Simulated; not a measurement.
# Preparing Ga2O3 (R-3c) as a host crystal, part 3 of 3

Aim: the runs on the perfect crystal Ga2O3 (R-3c) that a defect calculation needs first.

Plane-wave PAW DFT, PBE; relaxation of the host's cell and atoms; PAW set soft_1 (the session's first sound run).

So far: Starting point; Host cell relaxation; Primitive cell on a dense mesh; Self-consistent run; Defect free supercell relaxed from its symmetric sites.

## 6. Defect free supercell relaxed from displaced atoms

This step: plane-wave PAW DFT, PBE; relaxation of the defect-free supercell from random displacements, a test of the host's stability; PAW set soft_1.

Contents of pristine.rattled/input.yaml:

```yaml
crystal:
  lattice:
    - [5.0579508904, 2.9202093419, 9.0826160113]
    - [-5.0579508904, 2.9202093419, 9.0826160113]
    - [0.0, -5.8404185825, 9.0826160438]
  atoms:
    - { symbol: Ga, position: [0.4279206758, 0.4279206758, 0.4279206758] }
    - { symbol: Ga, position: [0.3220793242, 0.3220793242, 0.3220793242] }
    - { symbol: Ga, position: [0.0720793242, 0.0720793242, 0.0720793242] }
    - { symbol: Ga, position: [0.1779206758, 0.1779206758, 0.1779206758] }
    - { symbol: O, position: [0.375, 0.2234501549, 0.0265498451] }
    - { symbol: O, position: [0.2234501549, 0.0265498451, 0.375] }
    - { symbol: O, position: [0.0265498451, 0.375, 0.2234501549] }
    - { symbol: O, position: [0.125, 0.2765498451, 0.4734501549] }
    - { symbol: O, position: [0.4734501549, 0.125, 0.2765498451] }
    - { symbol: O, position: [0.2765498451, 0.4734501549, 0.125] }
    - { symbol: Ga, position: [0.4279206758, 0.4279206758, 0.9279206758] }
    - { symbol: Ga, position: [0.3220793242, 0.3220793242, 0.8220793242] }
    - { symbol: Ga, position: [0.0720793242, 0.0720793242, 0.5720793242] }
    - { symbol: Ga, position: [0.1779206758, 0.1779206758, 0.6779206758] }
    - { symbol: O, position: [0.375, 0.2234501549, 0.5265498451] }
    - { symbol: O, position: [0.2234501549, 0.0265498451, 0.875] }
    - { symbol: O, position: [0.0265498451, 0.375, 0.7234501549] }
    - { symbol: O, position: [0.125, 0.2765498451, 0.9734501549] }
    - { symbol: O, position: [0.4734501549, 0.125, 0.7765498451] }
    - { symbol: O, position: [0.2765498451, 0.4734501549, 0.625] }
    - { symbol: Ga, position: [0.4279206758, 0.9279206758, 0.4279206758] }
    - { symbol: Ga, position: [0.3220793242, 0.8220793242, 0.3220793242] }
    - { symbol: Ga, position: [0.0720793242, 0.5720793242, 0.0720793242] }
    - { symbol: Ga, position: [0.1779206758, 0.6779206758, 0.1779206758] }
    - { symbol: O, position: [0.375, 0.7234501549, 0.0265498451] }
    - { symbol: O, position: [0.2234501549, 0.5265498451, 0.375] }
    - { symbol: O, position: [0.0265498451, 0.875, 0.2234501549] }
    - { symbol: O, position: [0.125, 0.7765498451, 0.4734501549] }
    - { symbol: O, position: [0.4734501549, 0.625, 0.2765498451] }
    - { symbol: O, position: [0.2765498451, 0.9734501549, 0.125] }
    - { symbol: Ga, position: [0.4279206758, 0.9279206758, 0.9279206758] }
    - { symbol: Ga, position: [0.3220793242, 0.8220793242, 0.8220793242] }
    - { symbol: Ga, position: [0.0720793242, 0.5720793242, 0.5720793242] }
    - { symbol: Ga, position: [0.1779206758, 0.6779206758, 0.6779206758] }
    - { symbol: O, position: [0.375, 0.7234501549, 0.5265498451] }
    - { symbol: O, position: [0.2234501549, 0.5265498451, 0.875] }
    - { symbol: O, position: [0.0265498451, 0.875, 0.7234501549] }
    - { symbol: O, position: [0.125, 0.7765498451, 0.9734501549] }
    - { symbol: O, position: [0.4734501549, 0.625, 0.7765498451] }
    - { symbol: O, position: [0.2765498451, 0.9734501549, 0.625] }
    - { symbol: Ga, position: [0.9279206758, 0.4279206758, 0.4279206758] }
    - { symbol: Ga, position: [0.8220793242, 0.3220793242, 0.3220793242] }
    - { symbol: Ga, position: [0.5720793242, 0.0720793242, 0.0720793242] }
    - { symbol: Ga, position: [0.6779206758, 0.1779206758, 0.1779206758] }
    - { symbol: O, position: [0.875, 0.2234501549, 0.0265498451] }
    - { symbol: O, position: [0.7234501549, 0.0265498451, 0.375] }
    - { symbol: O, position: [0.5265498451, 0.375, 0.2234501549] }
    - { symbol: O, position: [0.625, 0.2765498451, 0.4734501549] }
    - { symbol: O, position: [0.9734501549, 0.125, 0.2765498451] }
    - { symbol: O, position: [0.7765498451, 0.4734501549, 0.125] }
    - { symbol: Ga, position: [0.9279206758, 0.4279206758, 0.9279206758] }
    - { symbol: Ga, position: [0.8220793242, 0.3220793242, 0.8220793242] }
    - { symbol: Ga, position: [0.5720793242, 0.0720793242, 0.5720793242] }
    - { symbol: Ga, position: [0.6779206758, 0.1779206758, 0.6779206758] }
    - { symbol: O, position: [0.875, 0.2234501549, 0.5265498451] }
    - { symbol: O, position: [0.7234501549, 0.0265498451, 0.875] }
    - { symbol: O, position: [0.5265498451, 0.375, 0.7234501549] }
    - { symbol: O, position: [0.625, 0.2765498451, 0.9734501549] }
    - { symbol: O, position: [0.9734501549, 0.125, 0.7765498451] }
    - { symbol: O, position: [0.7765498451, 0.4734501549, 0.625] }
    - { symbol: Ga, position: [0.9279206758, 0.9279206758, 0.4279206758] }
    - { symbol: Ga, position: [0.8220793242, 0.8220793242, 0.3220793242] }
    - { symbol: Ga, position: [0.5720793242, 0.5720793242, 0.0720793242] }
    - { symbol: Ga, position: [0.6779206758, 0.6779206758, 0.1779206758] }
    - { symbol: O, position: [0.875, 0.7234501549, 0.0265498451] }
    - { symbol: O, position: [0.7234501549, 0.5265498451, 0.375] }
    - { symbol: O, position: [0.5265498451, 0.875, 0.2234501549] }
    - { symbol: O, position: [0.625, 0.7765498451, 0.4734501549] }
    - { symbol: O, position: [0.9734501549, 0.625, 0.2765498451] }
    - { symbol: O, position: [0.7765498451, 0.9734501549, 0.125] }
    - { symbol: Ga, position: [0.9279206758, 0.9279206758, 0.9279206758] }
    - { symbol: Ga, position: [0.8220793242, 0.8220793242, 0.8220793242] }
    - { symbol: Ga, position: [0.5720793242, 0.5720793242, 0.5720793242] }
    - { symbol: Ga, position: [0.6779206758, 0.6779206758, 0.6779206758] }
    - { symbol: O, position: [0.875, 0.7234501549, 0.5265498451] }
    - { symbol: O, position: [0.7234501549, 0.5265498451, 0.875] }
    - { symbol: O, position: [0.5265498451, 0.875, 0.7234501549] }
    - { symbol: O, position: [0.625, 0.7765498451, 0.9734501549] }
    - { symbol: O, position: [0.9734501549, 0.625, 0.7765498451] }
    - { symbol: O, position: [0.7765498451, 0.9734501549, 0.625] }
basis:
  ecutwfc: 420
  xc_grid: 2
hamiltonian:
  xc: pbe
  pseudopotentials: { kind: paw, paw: { folder: soft_1 } }
kpoints:
  mp_grid: { grid: [1, 1, 1] }
scf:
  occupations: { method: fermi_dirac, width: 0.01 }
  max_iter: 80
output:
  forces: true
relax:
  f_tol: 0.01
  max_steps: 120
  random_displacement: { amplitude: 0.08, seed: 3439 }
checkpoint:
  write: "../pristine.rattled.run"
  compress: false
  write_wavefunctions: false
  write_every: 100000
```

Run with:

```bash
dft run input.yaml --threads 4 --pin off --max-ram 7536MiB --backend cpu --events-out ev --progress --plain --runs-dir out
```

Numbers of over 12 decimals in the logs are rounded to 6 here.

What it wrote:

```text
[...]
Crystal: 80 atoms, lattice volume = 804.916 Å³
Basis set: ecut = 420 eV, 15679 PW (Γ), exchange–correlation on 150×150×150 points (8 copies of the dense FFT grid, shifted against one another)
Bands: 432, of which v1, the nominal top of the filled ones, is band 352 counted from 1 (351 counted from 0)
Symmetry: 1 space group operations
k-points: 1
[...]
SCF iter   1: F=—  HF=-148332.174931 eV  |F-HF|=—  |Δ(HF+E_count)|=         —  Δρ=1.23e-1  dr2=5.34e1  ethr=3.10e-3  ⟨swp⟩=5.0  Hψ=1363  notcnv=0  defer=21
[...]
SCF iter   9: F=-148314.365118 eV  HF=-148314.365117 eV  |F-HF|=1.01e-6  |Δ(HF+E_count)|=   7.29e-6  Δρ=1.50e-5  dr2=1.85e-6  ethr=3.55e-10  ⟨swp⟩=3.0  Hψ=1792  notcnv=0
SCF 1 converged in 9 iterations: F = -148314.365118 eV  dr2 = 1.85e-6
[...]
relax step   1: F+E_penalty+E_count = -148314.36511817 eV  Δ(F+E_penalty+E_count) = +0.000e0 eV  max|allowed force component| = 1.967e0 eV/Å  Δτ_max = 0.0000 Å  (9 SCF iters, dr2 threshold 2.50e-6 eV, accepted)
[...]
relax step   2: F+E_penalty+E_count = -148316.81099924 eV  Δ(F+E_penalty+E_count) = -2.446e0 eV  max|allowed force component| = 1.287e0 eV/Å  Δτ_max = 0.0831 Å  (6 SCF iters, dr2 threshold 1.00e-4 eV, accepted)
relax step   3: F+E_penalty+E_count = -148317.92507403 eV  Δ(F+E_penalty+E_count) = -1.114e0 eV  max|allowed force component| = 3.265e-2 eV/Å  Δτ_max = 0.0864 Å  (7 SCF iters, dr2 threshold 1.00e-4 eV, accepted)
relax step   4: F+E_penalty+E_count = -148317.92507700 eV  Δ(F+E_penalty+E_count) = -2.973e-6 eV  max|allowed force component| = 3.253e-2 eV/Å  Δτ_max = 0.0000 Å  (4 SCF iters, accepted)
SCF iter   1: F=—  HF=-148317.927323 eV  |F-HF|=—  |Δ(HF+E_count)|=         —  Δρ=1.25e-3  dr2=4.17e-3  ethr=7.87e-6  ⟨swp⟩=2.0  Hψ=865  notcnv=0  defer=71
[...]
SCF iter   7: F=-148317.926484 eV  HF=-148317.926484 eV  |F-HF|=1.57e-9  |Δ(HF+E_count)|=   4.51e-8  Δρ=1.01e-6  dr2=7.45e-9  ethr=1.42e-11  ⟨swp⟩=2.0  Hψ=1428  notcnv=0
SCF 5 converged in 7 iterations: F = -148317.926484 eV  dr2 = 7.45e-9
relax step   5: F+E_penalty+E_count = -148317.92648419 eV  Δ(F+E_penalty+E_count) = -1.407e-3 eV  max|allowed force component| = 9.256e-4 eV/Å  Δτ_max = 0.0053 Å  (7 SCF iters, accepted)
SCF converged after 7 iterations
Free energy (F): -148317.926484 eV
[...]
Internal energy: -148317.926484 eV  (E = F + TS)
E sigma→0 (E₀):  -148317.926484 eV
Fermi energy:    9.706682 eV
[...]
--- Forces (eV/Å), atoms counted from 1 ---
  atom   1  Ga     0.00034704     0.00033983     0.00046498
  atom   2  Ga     0.00033231     0.00008664     0.00029311
  atom   3  Ga     0.00039960     0.00002197    -0.00018288
  atom   4  Ga    -0.00077424    -0.00065693    -0.00011253
  atom   5  O     -0.00017242    -0.00021068    -0.00035659
  atom   6  O     -0.00004932     0.00060411    -0.00092497
  atom   7  O      0.00027318     0.00005244    -0.00030809
  atom   8  O     -0.00036285    -0.00028410     0.00030011
  atom   9  O     -0.00014066     0.00003444     0.00010217
  atom  10  O      0.00025660    -0.00033339     0.00075714
  atom  11  Ga    -0.00011116    -0.00051343     0.00053615
  atom  12  Ga    -0.00006971     0.00012600    -0.00035064
  atom  13  Ga     0.00036855    -0.00005706    -0.00025469
  atom  14  Ga     0.00006852    -0.00021519     0.00015445
  atom  15  O     -0.00027393    -0.00048645    -0.00004297
  atom  16  O      0.00020961    -0.00008069    -0.00006044
  atom  17  O     -0.00026681     0.00021803     0.00031024
  atom  18  O      0.00036807     0.00042228    -0.00023025
  atom  19  O      0.00019898     0.00020049    -0.00042336
  atom  20  O     -0.00007040     0.00038233    -0.00014407
  atom  21  Ga     0.00000710    -0.00007286     0.00058543
  atom  22  Ga     0.00015011    -0.00034492     0.00074044
  atom  23  Ga    -0.00042272    -0.00059384     0.00038916
  atom  24  Ga     0.00040226    -0.00011585    -0.00056099
  atom  25  O      0.00004757     0.00060628     0.00024785
  atom  26  O     -0.00000149    -0.00012184     0.00021229
  atom  27  O     -0.00041253     0.00018893     0.00000375
  atom  28  O      0.00019714    -0.00019929    -0.00031008
  atom  29  O     -0.00040931     0.00019239     0.00025165
  atom  30  O     -0.00014133    -0.00020988    -0.00063197
  atom  31  Ga     0.00028313    -0.00023892    -0.00032708
  atom  32  Ga    -0.00039726     0.00025394    -0.00076981
  atom  33  Ga    -0.00009988     0.00025631     0.00043780
  atom  34  Ga    -0.00004304     0.00022189     0.00042413
  atom  35  O      0.00009980    -0.00000085    -0.00029423
  atom  36  O      0.00030428     0.00008464     0.00020395
  atom  37  O      0.00016944    -0.00023421     0.00038255
  atom  38  O      0.00034153    -0.00057081     0.00042245
  atom  39  O     -0.00045378    -0.00018843    -0.00021985
  atom  40  O     -0.00012189    -0.00023571    -0.00021510
[...]
atom  69  O     -0.00033030    -0.00029149     0.00009090
  atom  70  O     -0.00001188    -0.00006505     0.00042053
  atom  71  Ga     0.00015392    -0.00016350     0.00050884
  atom  72  Ga    -0.00005129    -0.00058992     0.00029721
  atom  73  Ga    -0.00018918     0.00015368     0.00000167
  atom  74  Ga     0.00023502     0.00008256    -0.00030186
  atom  75  O      0.00070940    -0.00001364    -0.00011774
  atom  76  O     -0.00022828     0.00004325    -0.00010543
  atom  77  O     -0.00048004     0.00053408    -0.00004405
  atom  78  O      0.00001797     0.00008325    -0.00010567
  atom  79  O      0.00026700     0.00065698     0.00019698
  atom  80  O     -0.00024414    -0.00008872    -0.00055747
  max |Σ_I F_I| component: 5.21e-5 eV/Å
--- Relaxed structure (5 steps of the walk, 5 accepted, 0 SCFs on fresh bases) ---
  F+E_penalty+E_count = -148317.92648419 eV   max|allowed force component| = 9.256e-4 eV/Å
  atoms:
    - { symbol: Ga, position: [0.428080, 0.428016, 0.427813] }
    - { symbol: Ga, position: [0.322311, 0.322244, 0.321990] }
    - { symbol: Ga, position: [0.072311, 0.072254, 0.072017] }
    - { symbol: Ga, position: [0.178108, 0.178031, 0.177809] }
    - { symbol: O, position: [0.375212, 0.223258, 0.026785] }
    - { symbol: O, position: [0.223332, 0.027014, 0.374918] }
    - { symbol: O, position: [0.027086, 0.375141, 0.223032] }
    - { symbol: O, position: [0.125213, 0.277014, 0.473015] }
    - { symbol: O, position: [0.473327, 0.125129, 0.276778] }
    - { symbol: O, position: [0.277084, 0.473260, 0.124884] }
    - { symbol: Ga, position: [0.428120, 0.428025, 0.927782] }
    - { symbol: Ga, position: [0.322295, 0.322250, 0.822024] }
    - { symbol: Ga, position: [0.072302, 0.072249, 0.572016] }
    - { symbol: Ga, position: [0.178115, 0.178018, 0.677791] }
    - { symbol: O, position: [0.375218, 0.223250, 0.526777] }
    - { symbol: O, position: [0.223327, 0.027025, 0.874910] }
    - { symbol: O, position: [0.027085, 0.375117, 0.723029] }
    - { symbol: O, position: [0.125188, 0.277025, 0.973045] }
    - { symbol: O, position: [0.473321, 0.125148, 0.776794] }
    - { symbol: O, position: [0.277072, 0.473246, 0.624916] }
    - { symbol: Ga, position: [0.428086, 0.928029, 0.427804] }
    - { symbol: Ga, position: [0.322322, 0.822230, 0.322005] }
    - { symbol: Ga, position: [0.072326, 0.572238, 0.071993] }
    - { symbol: Ga, position: [0.178080, 0.678041, 0.177804] }
    - { symbol: O, position: [0.375188, 0.723256, 0.026800] }
    - { symbol: O, position: [0.223314, 0.527010, 0.374908] }
    - { symbol: O, position: [0.027089, 0.875142, 0.223027] }
    - { symbol: O, position: [0.125215, 0.777009, 0.473024] }
    - { symbol: O, position: [0.473320, 0.625115, 0.276796] }
    - { symbol: O, position: [0.277096, 0.973265, 0.124908] }
    - { symbol: Ga, position: [0.428102, 0.928042, 0.927800] }
    - { symbol: Ga, position: [0.322316, 0.822241, 0.822026] }
    - { symbol: Ga, position: [0.072298, 0.572226, 0.572021] }
    - { symbol: Ga, position: [0.178093, 0.678029, 0.677789] }
    - { symbol: O, position: [0.375204, 0.723255, 0.526789] }
    - { symbol: O, position: [0.223324, 0.527018, 0.874891] }
    - { symbol: O, position: [0.027079, 0.875137, 0.723011] }
    - { symbol: O, position: [0.125203, 0.777024, 0.973009] }
    - { symbol: O, position: [0.473339, 0.625137, 0.776788] }
    - { symbol: O, position: [0.277092, 0.973256, 0.624914] }
    - { symbol: Ga, position: [0.928104, 0.428044, 0.427793] }
    - { symbol: Ga, position: [0.822303, 0.322233, 0.322039] }
    - { symbol: Ga, position: [0.572312, 0.072226, 0.072021] }
    - { symbol: Ga, position: [0.678105, 0.178028, 0.177781] }
    - { symbol: O, position: [0.875210, 0.223250, 0.026792] }
    - { symbol: O, position: [0.723333, 0.027024, 0.374889] }
    - { symbol: O, position: [0.527079, 0.375124, 0.223024] }
    - { symbol: O, position: [0.625197, 0.277018, 0.473037] }
    - { symbol: O, position: [0.973332, 0.125131, 0.276806] }
    - { symbol: O, position: [0.777074, 0.473245, 0.124933] }
    - { symbol: Ga, position: [0.928074, 0.428030, 0.927822] }
    - { symbol: Ga, position: [0.822329, 0.322236, 0.821996] }
    - { symbol: Ga, position: [0.572321, 0.072243, 0.572004] }
    - { symbol: Ga, position: [0.678084, 0.178039, 0.677808] }
    - { symbol: O, position: [0.875197, 0.223264, 0.526795] }
    - { symbol: O, position: [0.723320, 0.027008, 0.874907] }
    - { symbol: O, position: [0.527084, 0.375151, 0.723027] }
    - { symbol: O, position: [0.625223, 0.277011, 0.973019] }
    - { symbol: O, position: [0.973326, 0.125131, 0.776775] }
    - { symbol: O, position: [0.777093, 0.473272, 0.624897] }
    - { symbol: Ga, position: [0.928116, 0.928021, 0.427795] }
    - { symbol: Ga, position: [0.822294, 0.822259, 0.322012] }
    - { symbol: Ga, position: [0.572288, 0.572238, 0.072033] }
    - { symbol: Ga, position: [0.678114, 0.678009, 0.177800] }
    - { symbol: O, position: [0.875217, 0.723240, 0.026773] }
    - { symbol: O, position: [0.723323, 0.527019, 0.374913] }
    - { symbol: O, position: [0.527096, 0.875115, 0.223026] }
    - { symbol: O, position: [0.625193, 0.777033, 0.473026] }
    - { symbol: O, position: [0.973326, 0.625152, 0.276776] }
    - { symbol: O, position: [0.777087, 0.973249, 0.124896] }
    - { symbol: Ga, position: [0.928096, 0.928022, 0.927787] }
    - { symbol: Ga, position: [0.822306, 0.822240, 0.822001] }
    - { symbol: Ga, position: [0.572313, 0.572254, 0.572010] }
    - { symbol: Ga, position: [0.678098, 0.678032, 0.677813] }
    - { symbol: O, position: [0.875197, 0.723267, 0.526789] }
    - { symbol: O, position: [0.723323, 0.527010, 0.874922] }
    - { symbol: O, position: [0.527091, 0.875135, 0.723040] }
    - { symbol: O, position: [0.625201, 0.777010, 0.973034] }
    - { symbol: O, position: [0.973309, 0.625128, 0.776790] }
    - { symbol: O, position: [0.777088, 0.973261, 0.624898] }
```

It took 37 s on 4 threads of Arm Neoverse V2, shared host; peak memory 1.3 GiB.

The steps of the relaxation:

| step | energy less that of the first step (eV) | largest force component (eV/Å) |
| --- | --- | --- |
| 1 | 0.0000 | 1.9675 |
| 2 | -2.4459 | 1.2875 |
| 3 | -3.5600 | 0.0327 |
| 4 | -3.5600 | 0.0325 |
| 5 | -3.5614 | 0.0009 |

The relaxation ends 45 meV an atom lower than the displaced start, with a largest force component of 9.3e-4 eV/Å.

## 7. Results

| Quantity | Value |
| --- | --- |
| primitive cell vectors, lengths | 5.399, 5.399, 5.399 Å |
| supercell relaxed in its symmetry less the displaced and relaxed one | 0.000 eV |
| energy an atom at the zone centre alone less that on the dense mesh | 0.012 eV |

In words: Step 2: The cell grew by 3.8 % in volume. Step 6: The energy fell by 3.561 eV from the randomly displaced start; the atoms end within 0.005 Å of the sites as typed, once the mean shift is taken out. The displaced cell ends within 0.01 eV of the symmetric one relaxed in its symmetry, so no lower structure shows in this supercell. All at zero temperature.

[Logs are printed without paths, hosts, clocks, repeated set-up lines and the standing remarks that a program may print on its own settings, such as how far it seeks lower states.]

[Hosts, paths, dates, database ids (printed as entryN), source tags and the programs' standing remarks are cut or masked in the printed files.]

[Runs of the host that timed out are not shown.]

[For some hosts the program warned that the k-mesh of the response run may be too coarse for force constants and the static dielectric constant; such warnings are not always shown.]
